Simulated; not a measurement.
# CaS (Oldhamite, Fm-3m): a volume series of phonon spectra

Aim: how the vibrations of CaS (Oldhamite) shift with volume, and the expansion that follows.

What experiment has found for this phase:
- heat capacity C_P per formula unit 47.4 J/mol/K near room temperature (given in “High-Throughput Prediction of Finite-Temperature Properties using the Quasi-Harmonic Approximation”, 2016, arXiv:1603.06924)

Main program and level: unnamed code; DFT LDA, scalar-relativistic, plane waves, PAW.

Report form: the programs' logs are mostly left out.

The database entry behind the starting cell differs from later determinations by our own check (0.1 to 0.3 % short, probably kX units), so it need not match the best structure at ambient conditions.

### 1. Starting point

It takes space group Fm-3m (No. 225, cubic). Conventional cell: a = 5.686 Å, b = 5.686 Å, c = 5.686 Å, α = 90.00°, β = 90.00°, γ = 90.00°. Nearest to Ca lie 6 S at 2.84 Å. Nearest to S lie 6 Ca at 2.84 Å. Farther neighbours and most contacts between anions are not listed.

### 2. A first coarse run

Before spending time, one coarse run tells the gap and the pressure of the starting cell.

The input, input.yaml:

```yaml
crystal:
  lattice:
    - [0.0, 2.843, 2.843]
    - [2.843, 0.0, 2.843]
    - [2.843, 2.843, 0.0]
  atoms:
    - { symbol: Ca, position: [0.0, 0.0, 0.0] }
    - { symbol: S, position: [0.5, 0.5, 0.5] }
kpoints:
  mp_grid: { grid: [6, 6, 6] }
hamiltonian:
  xc: lda
scf:
  occupations: { method: gaussian, width: 0.1 }
output:
  forces: true
  stress: true
  eigenvalues: true
```

Started as:

```
$ dft run input.yaml --threads 4 --pin off --max-ram 16384MiB --backend cpu --events-out ev --progress --plain --runs-dir out
```

The job ended after 1.3 s (4 threads of Intel Xeon Platinum 8488C (Sapphire Rapids), shared host; peak memory 0.33 GiB; 1.7 s of CPU time).

This step gave:

```yaml
pressure: -3.832 GPa
gap_on_the_k_mesh: 2.139 eV
volume_per_atom: 22.98 Å³
```

The start is under -3.8 GPa at this level and looks like an insulator or semiconductor on this mesh.

### 3. Finding the static equilibrium

Phonons are second derivatives about a minimum, so cell and atoms are relaxed first, inside the symmetry of the start.

input.yaml, the sections that differ from step 2:

```yaml
kpoints:
  mp_grid: { grid: [8, 8, 8] }
scf:
  occupations: { method: gaussian, width: 0.02 }
output:
  forces: true
  stress: true
  eigenvalues: true
  write_density: true
  write_potential: true
  elf: true
  volumetric_format: npy
relax:
  adjacent_minimum: "off"
  f_tol: 0.005
  max_steps: 80
  cell: { stress_tol: 0.05 }
# crystal, hamiltonian: as in step 2
```

The job ended after 2.4 s (4 threads; peak memory 0.38 GiB; 5 s of CPU time).

Relaxation path:

| step | energy less that of the first step (eV) | largest force component (eV/Å) | pressure (GPa) | volume (Å³) |
| --- | --- | --- | --- | --- |
| 1 | 0.0000 | 0.0000 | -3.84 | 45.96 |
| 2 | -0.0236 | 0.0000 | 2.76 | 41.47 |
| 3 | -0.0366 | 0.0000 | -0.26 | 43.23 |
| 4 | -0.0368 | 0.0000 | -0.02 | 43.07 |
| 5* | -0.0367 | 0.0000 | -0.02 | 43.07 |

Relaxation steps marked * repeat the geometry before them on a plane-wave basis chosen anew for their cell, so energy and pressure can jump there.

The run keeps the 48 symmetry operations that it works with, so distortions that break them were not tested.

| conventional cell, symmetrised | before | after | change |
| --- | --- | --- | --- |
| a (Å) | 5.686 | 5.564 | -2.1 % |
| b (Å) | 5.686 | 5.564 | -2.1 % |
| c (Å) | 5.686 | 5.564 | -2.1 % |
| volume (Å³/atom) | 22.98 | 21.54 | -6.3 % |

The relaxed structure:

```
Ca S
1.0
     0.00000    2.78224    2.78224
     2.78224    0.00000    2.78224
     2.78224    2.78224    0.00000
Ca S
1 1
Direct
  0.00000 0.00000 0.00000
  0.50000 0.50000 0.50000
```

This step gave:

* pressure: -0.01611 GPa
* gap on the k-mesh: 1.974 eV
* volume per atom: 21.54 Å³

Valence density in the ac plane of the conventional cell at fractional y = 0.000, with atoms of Ca and S within 0.2 Å of it. It is the smooth field of the valence electrons, not physical close to the nuclei.

Ten even steps from '0' (0.1 e/Å³) to '9' (6.5 e/Å³), each cell a mean:
```
841001101100027
310000111000012
000000000000000
000000000000000
000000000000000
110000132000001
111001486200011
011001698300010
110000364100011
100000011000001
000000000000000
000000000000000
100000011000001
530000111100014
951001101100038
```
Columns run along a (5.6 Å), rows up along c (5.6 Å), edges of the conventional cell, whose origin can differ from the input's. Atoms in or near the plane, at fractional coordinates: Ca at (0.00, 0.00), Ca at (0.50, 0.50), S at (0.50, 0.00), S at (0.00, 0.50).

ELF in the ac plane of the conventional cell at fractional y = 0.000, with atoms of Ca and S within 0.2 Å of it. It is the smooth field of the valence electrons, not physical close to the nuclei.

Ten even steps from '_' (0.05) to '@' (0.84), each cell a mean:
```
@@@@++..##@@##::++@@@@----%%@@
@@##::__**@@@@@@@@@@%%::..++%%
--..____==##@@@@@@%%**..__..--
----::__..::--------..__..::--
@@@@##--____..--::____..**%%@@
@@@@@@**__::##@@%%++__--%%@@@@
--##@@**..**@@@@@@%%::--@@@@++
__**@@##..##@@@@@@@@----@@@@::
**@@@@**..++@@@@@@##..--@@@@##
@@@@@@++__..++##**::__::##@@@@
##**++::____......____..==**##
....____::++**##****--______..
**==..__++@@@@@@@@@@##::__::++
@@@@==..**@@@@**##@@@@--..##@@
@@@@**..##@@**__--@@@@----@@@@
```
Columns run along a (5.6 Å), rows up along c (5.6 Å), edges of the conventional cell, whose origin can differ from the input's. Atoms in or near the plane, at fractional coordinates: Ca at (0.00, 0.00), Ca at (0.50, 0.50), S at (0.50, 0.00), S at (0.00, 0.50).

Electrostatic potential energy in the ac plane of the conventional cell at fractional y = 0.000, with atoms of Ca and S within 0.2 Å of it. With pseudopotentials it is smooth inside the atoms' cores, unlike the true potential.

Ten even steps from '0' (-56 eV) to '9' (10 eV), each cell a mean:
```
027997444599840
468999655899974
889999989999998
999999999999999
899999888999999
579998645799985
447997201589954
547996100489854
458997412689964
789998767899997
999999999999999
999999999999999
679999877999987
247998544799862
026997454589840
```
Columns run along a (5.6 Å; values clipped at the 3rd and 97th percentile), rows up along c (5.6 Å), edges of the conventional cell, whose origin can differ from the input's. Atoms in or near the plane, at fractional coordinates: Ca at (0.00, 0.00), Ca at (0.50, 0.50), S at (0.50, 0.00), S at (0.00, 0.50).

The relaxation ends with a pressure of -0.02 GPa.

### 4. Tight relaxation

The thresholds are tightened for a last relaxation ahead of the phonons, and where mesh or smearing change with them the cell follows.

The input, input.yaml:

```yaml
crystal:
  lattice:
    - [0.0, 2.7822386411, 2.7822386411]
    - [2.7822386411, 0.0, 2.7822386411]
    - [2.7822386411, 2.7822386411, 0.0]
  atoms:
    - { symbol: Ca, position: [0.0, 0.0, 0.0] }
    - { symbol: S, position: [0.5, 0.5, 0.5] }
kpoints:
  mp_grid: { grid: [8, 8, 8] }
hamiltonian:
  xc: lda
scf:
  occupations: { method: fixed }
output:
  forces: true
  stress: true
  eigenvalues: true
relax:
  adjacent_minimum: "off"
  f_tol: 0.001
  max_steps: 60
  cell: { stress_tol: 0.01 }
```

Elapsed: 0.76 s, on 4 threads; peak memory 0.36 GiB.

Little changed from the start: no atom moved by 0.005 Å and no cell edge by 0.1 %.

Numbers from this step:

| Property | Result |
| --- | --- |
| pressure | 0.009718 GPa |
| gap on the k-mesh | 1.973 eV |
| volume per atom | 21.53 Å³ |

The residual pressure is 0.0097 GPa, small enough for phonons.

### 5. Lattice dynamics at this volume, V/V0 1

The same q-mesh and k-mesh are kept at every volume, so that much of their error can cancel in the differences.

The input, input.yaml:

```yaml
crystal:
  lattice:
    - [0.0, 2.7818840338, 2.7818840338]
    - [2.7818840338, 0.0, 2.7818840338]
    - [2.7818840338, 2.7818840338, 0.0]
  atoms:
    - { symbol: Ca, position: [0.0, 0.0, 0.0] }
    - { symbol: S, position: [0.5, 0.5, 0.5] }
kpoints:
  mp_grid: { grid: [8, 8, 8] }
hamiltonian:
  xc: lda
scf:
  occupations: { method: fixed }
output:
  eigenvalues: true
phonons:
  method: dfpt
  dielectric: true
  rigid_motions: translations
  qmesh: [4, 4, 4]
  temperatures: { t_max: 1000, t_step: 50 }
  qpath:
    path:
      - [[0.0, 0.0, 0.0], [0.5, 0.0, 0.5], [0.625, 0.25, 0.625]]
      - [[0.375, 0.375, 0.75], [0.0, 0.0, 0.0], [0.5, 0.5, 0.5], [0.5, 0.25, 0.75], [0.5, 0.0, 0.5]]
    npoints: 10
```

Elapsed: 39 s, on 4 threads; peak memory 0.94 GiB; 2.4 min of CPU time.

Numbers from this step:

```yaml
gamma_frequencies: 0, 0, 0, 242.6, 242.6, 242.6 cm⁻¹ (negative: imaginary)
lowest_frequency_on_the_path: 0 cm⁻¹
zero_point_energy: 0.07737 eV/cell
point_group: m-3m
highest_frequency: 353 cm⁻¹
debye_temperature_from_the_second_moment: 401 K
```

LO-TO term included. The phonon branches at the labelled points (cm⁻¹):

| point | branch 1 | branch 2 | branch 3 | branch 4 | branch 5 | branch 6 |
| --- | --- | --- | --- | --- | --- | --- |
| Γ | 0 | 0 | 0 | 242 | 242 | 353 |
| halfway | 90 | 90 | 192 | 248 | 248 | 288 |
| X | 122 | 122 | 185 | 250 | 250 | 267 |
| halfway | 130 | 143 | 182 | 246 | 256 | 266 |
| U | 150 | 173 | 188 | 235 | 263 | 263 |
| jump to K | 150 | 173 | 188 | 235 | 263 | 263 |
| halfway | 107 | 140 | 187 | 222 | 252 | 314 |
| Γ | 0 | 0 | 0 | 242 | 242 | 353 |
| halfway | 109 | 109 | 159 | 235 | 235 | 338 |
| L | 173 | 173 | 209 | 209 | 272 | 284 |
| halfway | 167 | 168 | 221 | 222 | 260 | 267 |
| W | 161 | 161 | 206 | 232 | 260 | 260 |
| halfway | 136 | 160 | 180 | 248 | 254 | 265 |
| X | 122 | 122 | 185 | 250 | 250 | 267 |

Tetrahedra on 20 20 20, mean over bins of 5 cm⁻¹. Table of phonon density of states by wavenumber; read off at these points:

| wavenumber (cm⁻¹) | phonon density of states (1/cm⁻¹/cell) |
| --- | --- |
| 2 | 0 |
| 12 | 4.0e-5 |
| 28 | 3.4e-4 |
| 38 | 6.3e-4 |
| 52 | 0.00142 |
| 62 | 0.00216 |
| 72 | 0.00321 |
| 88 | 0.00542 |
| 98 | 0.00759 |
| 112 | 0.0123 |
| 122 | 0.0190 |
| 138 | 0.0235 |
| 148 | 0.0263 |
| 158 | 0.0329 |
| 172 | 0.0627 |
| 182 | 0.00987 |
| 198 | 0.0133 |
| 208 | 0.0288 |
| 212 | 0.0662 |
| 218 | 0.0236 |
| 232 | 0.0459 |
| 242 | 0.0570 |
| 248 | 0.0663 |
| 258 | 0.0567 |
| 262 | 0.0617 |
| 268 | 0.0307 |
| 282 | 0.0111 |
| 292 | 0.00868 |
| 302 | 0.00728 |
| 318 | 0.00575 |
| 328 | 0.00484 |
| 342 | 0.00315 |
| 352 | 4.7e-4 |

Harmonic. Thermo, by row:

| T (K) | F_vib (meV/atom) | S (J/mol-atom/K) | C_V (J/mol-atom/K) |
| --- | --- | --- | --- |
| 0 | 38.68 | 0 | 0 |
| 50 | 38.54 | 1.2 | 3.607 |
| 100 | 36.63 | 6.607 | 12.67 |
| 150 | 31.57 | 12.87 | 17.94 |
| 200 | 23.42 | 18.43 | 20.59 |
| 250 | 12.61 | 23.19 | 22.01 |
| 300 | -0.5 | 27.29 | 22.85 |
| 350 | -15.58 | 30.85 | 23.38 |
| 400 | -32.4 | 34 | 23.73 |
| 450 | -50.76 | 36.81 | 23.98 |
| 500 | -70.5 | 39.34 | 24.16 |
| 550 | -91.5 | 41.65 | 24.29 |
| 600 | -113.6 | 43.77 | 24.39 |
| 650 | -136.8 | 45.73 | 24.47 |
| 700 | -161 | 47.54 | 24.54 |
| 750 | -186.1 | 49.24 | 24.59 |
| 800 | -212 | 50.83 | 24.63 |
| 850 | -238.8 | 52.32 | 24.67 |
| 900 | -266.2 | 53.73 | 24.7 |
| 950 | -294.4 | 55.07 | 24.72 |
| 1000 | -323.3 | 56.34 | 24.74 |

The modes has structure finer than the step of the table below, so its rows give means over 10 cm⁻¹, whole bins alone (the curve runs from -10 to 373 cm⁻¹). Peaks (cm⁻¹: height): Ca 172.9: 0.0418, 209.0: 0.0168, 245.1: 0.0256; S 160.9: 0.00895, 211.4: 0.0344, 247.6: 0.0368, 262.0: 0.0399.

Phonopy on the run's constants, 17x17x17 mesh, Gaussian sigma 2.7 cm⁻¹. The modes by wavenumber; means over each step; values in 1/cm⁻¹/cell:

| wavenumber (cm⁻¹) | Ca | S |
| --- | --- | --- |
| 0 | 3.1e-5 | 2.4e-5 |
| 10 | 9.0e-7 | 9.0e-7 |
| 20 | 8.1e-5 | 6.1e-5 |
| 30 | 2.7e-4 | 2.1e-4 |
| 40 | 3.7e-4 | 2.9e-4 |
| 50 | 8.9e-4 | 6.9e-4 |
| 60 | 8.9e-4 | 6.9e-4 |
| 70 | 0.00195 | 0.00147 |
| 80 | 0.00237 | 0.00176 |
| 90 | 0.00356 | 0.00252 |
| 100 | 0.00499 | 0.00345 |
| 110 | 0.00694 | 0.00456 |
| 120 | 0.0100 | 0.00631 |
| 130 | 0.0139 | 0.00827 |
| 140 | 0.0154 | 0.00838 |
| 150 | 0.0183 | 0.00859 |
| 160 | 0.0232 | 0.00872 |
| 170 | 0.0359 | 0.00767 |
| 180 | 0.0118 | 0.00354 |
| 190 | 0.00714 | 0.00431 |
| 200 | 0.00867 | 0.00659 |
| 210 | 0.0153 | 0.0263 |
| 220 | 0.00982 | 0.0215 |
| 230 | 0.0131 | 0.0270 |
| 240 | 0.0219 | 0.0317 |
| 250 | 0.0230 | 0.0336 |
| 260 | 0.0192 | 0.0359 |
| 270 | 0.00789 | 0.0188 |
| 280 | 0.00507 | 0.00658 |
| 290 | 0.00419 | 0.00482 |
| 300 | 0.00358 | 0.00402 |
| 310 | 0.00309 | 0.00349 |
| 320 | 0.00257 | 0.00295 |
| 330 | 0.00213 | 0.00249 |
| 340 | 0.00159 | 0.00191 |
| 350 | 7.0e-4 | 8.5e-4 |
| 360 | 2.5e-5 | 3.1e-5 |

Born charge (rows field, columns displacement) (e), principal values of the symmetric part by kind of site:

| atom | atoms with these values | low | middle | high | mean |
| --- | --- | --- | --- | --- | --- |
| Ca1 | 1 | 2.35 | 2.35 | 2.35 | 2.35 |
| S2 | 1 | -2.35 | -2.35 | -2.35 | -2.35 |

In full for S2:

```
-2.35  0.00  0.00
 0.00 -2.35  0.00
 0.00  0.00 -2.35
```

ε∞:

```
5.40 0.00 0.00
0.00 5.40 0.00
0.00 0.00 5.40
```

No LO-TO term. Modes at Γ, with each element's share of the kinetic energy:

| mode | frequency (cm⁻¹) | symmetry | Ca % | S % |
| --- | --- | --- | --- | --- |
| 1 | 0.0 | T1u | 56 | 44 |
| 2 | 0.0 | T1u | 56 | 44 |
| 3 | 0.0 | T1u | 56 | 44 |
| 4 | 242.5 | T1u | 44 | 56 |
| 5 | 242.5 | T1u | 44 | 56 |
| 6 | 242.5 | T1u | 44 | 56 |

Displacements in mode 4 (242.5 cm⁻¹), the largest set to 1:
```
Ca1  0.00  0.37 -0.80
S2   0.00 -0.46  1.00
```

No mode is imaginary beyond numerical noise at the solved wavevectors.

### 6. A cell at another volume, V/V0 1.015

Symmetry fixes every atom, so a single point at the scaled cell gives the energy and pressure of this member.

The cell differs from the one that the last finished run ended in (a 3.934 → 3.954 Å, b 3.934 → 3.954 Å, c 3.934 → 3.954 Å).

input.yaml, the sections that differ from step 5:

```yaml
crystal:
  lattice:
    - [0.0, 2.7957244807, 2.7957244807]
    - [2.7957244807, 0.0, 2.7957244807]
    - [2.7957244807, 2.7957244807, 0.0]
  atoms:
    - { symbol: Ca, position: [0.0, 0.0, 0.0] }
    - { symbol: S, position: [0.5, 0.5, 0.5] }
output:
  forces: true
  stress: true
  eigenvalues: true
# kpoints, hamiltonian, scf: as in step 5
# phonons: removed
```

The job ended after 1.4 s (4 threads; peak memory 0.34 GiB).

This step gave:

```
pressure          : -0.9668 GPa
gap on the k-mesh : 2.014 eV
volume per atom   : 21.85 Å³
```

At this level the gap is 2.01 eV on the k-mesh of the self-consistent run, which can miss the band edges.

### 7. Lattice dynamics at this volume, V/V0 1.015

input.yaml, the sections that differ from step 6:

```yaml
output:
  eigenvalues: true
phonons:
  method: dfpt
  dielectric: true
  rigid_motions: translations
  qmesh: [4, 4, 4]
  temperatures: { t_max: 1000, t_step: 50 }
  qpath:
    path:
      - [[0.0, 0.0, 0.0], [0.5, 0.0, 0.5], [0.625, 0.25, 0.625]]
      - [[0.375, 0.375, 0.75], [0.0, 0.0, 0.0], [0.5, 0.5, 0.5], [0.5, 0.25, 0.75], [0.5, 0.0, 0.5]]
    npoints: 10
# crystal, kpoints, hamiltonian, scf: as in step 6
```

Wall time 39 s (4 threads); peak memory 0.94 GiB.

No mode is imaginary beyond numerical noise at the solved wavevectors. The highest zone-centre mode (no LO–TO term) moved by -3.1 % for a volume change of +1.5 %.

### 8. Single point at a scaled cell, V/V0 0.985

The cell differs from the one that the last finished run ended in (a 3.954 → 3.914 Å, b 3.954 → 3.914 Å, c 3.954 → 3.914 Å).

input.yaml, the sections that differ from step 7:

```yaml
crystal:
  lattice:
    - [0.0, 2.7679044811, 2.7679044811]
    - [2.7679044811, 0.0, 2.7679044811]
    - [2.7679044811, 2.7679044811, 0.0]
  atoms:
    - { symbol: Ca, position: [0.0, 0.0, 0.0] }
    - { symbol: S, position: [0.5, 0.5, 0.5] }
output:
  forces: true
  stress: true
  eigenvalues: true
# kpoints, hamiltonian, scf: as in step 7
# phonons: removed
```

Run time: 0.35 s. Hardware: 4 threads; peak memory 0.34 GiB; 0.84 s of CPU time.

The run ends at a pressure of 1.06 GPa.

### 9. Phonons, V/V0 0.985

input.yaml, the sections that differ from step 8:

```yaml
output:
  eigenvalues: true
phonons:
  method: dfpt
  dielectric: true
  rigid_motions: translations
  qmesh: [4, 4, 4]
  temperatures: { t_max: 1000, t_step: 50 }
  qpath:
    path:
      - [[0.0, 0.0, 0.0], [0.5, 0.0, 0.5], [0.625, 0.25, 0.625]]
      - [[0.375, 0.375, 0.75], [0.0, 0.0, 0.0], [0.5, 0.5, 0.5], [0.5, 0.25, 0.75], [0.5, 0.0, 0.5]]
    npoints: 10
# crystal, kpoints, hamiltonian, scf: as in step 8
```

The job ended after 40 s (4 threads; peak memory 0.91 GiB; 2.5 min of CPU time).

LO-TO term included. Phonon branches along the path, in cm⁻¹:

| point | branch 1 | branch 2 | branch 3 | branch 4 | branch 5 | branch 6 |
| --- | --- | --- | --- | --- | --- | --- |
| Γ | 0 | 0 | 0 | 250 | 250 | 359 |
| halfway | 90 | 90 | 198 | 256 | 256 | 292 |
| X | 122 | 122 | 186 | 259 | 259 | 276 |
| halfway | 131 | 144 | 183 | 255 | 264 | 275 |
| U | 152 | 174 | 191 | 243 | 270 | 272 |
| jump to K | 152 | 174 | 191 | 243 | 270 | 272 |
| halfway | 106 | 144 | 191 | 228 | 260 | 319 |
| Γ | 0 | 0 | 0 | 250 | 250 | 359 |
| halfway | 112 | 112 | 162 | 242 | 242 | 344 |
| L | 179 | 179 | 215 | 215 | 276 | 289 |
| halfway | 170 | 171 | 226 | 227 | 267 | 273 |
| W | 161 | 161 | 211 | 237 | 269 | 269 |
| halfway | 136 | 162 | 180 | 255 | 263 | 274 |
| X | 122 | 122 | 186 | 259 | 259 | 276 |

No mode is imaginary beyond numerical noise at the solved wavevectors. The highest zone-centre mode (no LO–TO term) moved by +3.2 % for a volume change of -1.5 %.

### 10. A cell at another volume, V/V0 1.03

The cell differs from the one that the last finished run ended in (a 3.914 → 3.973 Å, b 3.914 → 3.973 Å, c 3.914 → 3.973 Å).

input.yaml, the sections that differ from step 9:

```yaml
crystal:
  lattice:
    - [0.0, 2.8094292315, 2.8094292315]
    - [2.8094292315, 0.0, 2.8094292315]
    - [2.8094292315, 2.8094292315, 0.0]
  atoms:
    - { symbol: Ca, position: [0.0, 0.0, 0.0] }
    - { symbol: S, position: [0.5, 0.5, 0.5] }
output:
  forces: true
  stress: true
  eigenvalues: true
# kpoints, hamiltonian, scf: as in step 9
# phonons: removed
```

It took 0.34 s on 4 threads; peak memory 0.32 GiB.

The run ends at a pressure of -1.87 GPa.

### 11. Lattice dynamics at this volume, V/V0 1.03

Phonons at this volume give one point of F(V, T); meshes stay fixed along the series.

input.yaml, the sections that differ from step 10:

```yaml
output:
  eigenvalues: true
phonons:
  method: dfpt
  dielectric: true
  rigid_motions: translations
  qmesh: [4, 4, 4]
  temperatures: { t_max: 1000, t_step: 50 }
  qpath:
    path:
      - [[0.0, 0.0, 0.0], [0.5, 0.0, 0.5], [0.625, 0.25, 0.625]]
      - [[0.375, 0.375, 0.75], [0.0, 0.0, 0.0], [0.5, 0.5, 0.5], [0.5, 0.25, 0.75], [0.5, 0.0, 0.5]]
    npoints: 10
# crystal, kpoints, hamiltonian, scf: as in step 10
```

The job ended after 40 s (4 threads; peak memory 0.95 GiB).

No mode is imaginary beyond numerical noise at the solved wavevectors. The highest zone-centre mode (no LO–TO term) moved by -6.2 % for a volume change of +3.0 %.

### 12. A cell at another volume, V/V0 0.97

The cell differs from the one that the last finished run ended in (a 3.973 → 3.894 Å, b 3.973 → 3.894 Å, c 3.973 → 3.894 Å).

input.yaml, the sections that differ from step 11:

```yaml
crystal:
  lattice:
    - [0.0, 2.7537822738, 2.7537822738]
    - [2.7537822738, 0.0, 2.7537822738]
    - [2.7537822738, 2.7537822738, 0.0]
  atoms:
    - { symbol: Ca, position: [0.0, 0.0, 0.0] }
    - { symbol: S, position: [0.5, 0.5, 0.5] }
output:
  forces: true
  stress: true
  eigenvalues: true
# kpoints, hamiltonian, scf: as in step 11
# phonons: removed
```

Elapsed: 0.33 s, on 4 threads; peak memory 0.32 GiB; 0.81 s of CPU time.

The run ends at a pressure of 2.20 GPa.

(Continued in part 2 of 2.)

[Logs are printed without paths, hosts, clocks, repeated set-up lines and the standing remarks that a program may print on its own settings, such as how far it seeks lower states.]

[Hosts, paths, dates, database ids (printed as entryN), source tags and the programs' standing remarks are cut or masked in the printed files.]

[A step with changed settings may run another functional than the one named; its input shows which.]

[Of the runs on displaced cells, only some may be shown.]
